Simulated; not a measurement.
System: GdBi2IO4, space group P4/mmm.

```
Gd Bi I O
1.0
     7.85140    0.00000    0.00000
     3.92570    3.92570    0.00000
     0.00000    0.00000    9.57800
Gd Bi I O
2 4 2 8
Direct
  0.00000 0.00000 0.00000
  0.50000 0.00000 0.00000
  0.00000 0.50000 0.73960
  0.50000 0.50000 0.73960
  0.00000 0.50000 0.26040
  0.50000 0.50000 0.26040
  0.00000 0.00000 0.50000
  0.50000 0.00000 0.50000
  0.25000 0.00000 0.85600
  0.75000 0.00000 0.85600
  0.75000 0.50000 0.85600
  0.25000 0.50000 0.85600
  0.25000 0.00000 0.14400
  0.75000 0.00000 0.14400
  0.75000 0.50000 0.14400
  0.25000 0.50000 0.14400
```

Level of theory: LDA with U = 7.8 eV on Gd f; plane-wave spin-polarised DFT, collinear, default PAW files, self-consistent single point. Settings: cutoff 420 eV, 3×6×4 k-mesh, Fermi-Dirac occupations, smearing width 0.05 eV, initial order antiferro q=(1/2,1/2,0) +-, supercell matrix ([2, 0, 0], [1, 1, 0], [0, 0, 1]), start orbitals atoms, PAW set soft 2, starting moments on Gd, summing to 0 μB. Functional: LDA with U = 7.8 eV on Gd f. The cell is a database entry; whether it is the phase that this substance takes at low temperature was not checked, so the results belong to this structure alone. The 4f shell is half filled, so it carries no orbital moment to first order.

Predict the site moment.

By Hund's rule a half-filled 4f shell holds seven parallel spins, so Gd carries about 7 μB. Opposed moments of equal size cancel, so the cell has no net moment. Symmetry leaves 4 kinds of site among the 16 atoms, and equivalent atoms carry values of equal size. Of the site moment by atom, the largest in size is 6.89 μB, on Gd1.

Site moment by atom:

```csv
atom,site moment (μB)
Gd1,6.89
Gd2,-6.89
Bi3,0.00
Bi4,0.00
Bi5,0.00
Bi6,0.00
I7,0.00
I8,0.00
O9,0.00
O10,0.00
O11,0.00
O12,0.00
O13,0.00
O14,0.00
O15,0.00
O16,0.00
```

Measured cost: 20 s on 4 threads of Intel Xeon Platinum 8259CL at 2.50GHz (Skylake/Cascade Lake), shared host (SCF, LDA+U, spin-polarised, GdBi2IO4, 16 atoms, k-mesh 3×6×4, cutoff 420 eV).

[Logs and program files are shortened in this print: banners, set-up blocks, solver, clock and traceback lines can be left out without a mark of their own.]

[Logs are printed without paths, hosts, clocks, repeated set-up lines and the standing remarks that a program may print on its own settings, such as how far it seeks lower states.]

[Hosts, paths, dates, database ids (printed as entryN), source tags and the programs' standing remarks are cut or masked in the printed files.]

[Where a cell is said to come from a database of computed structures, the database is the Materials Project.]
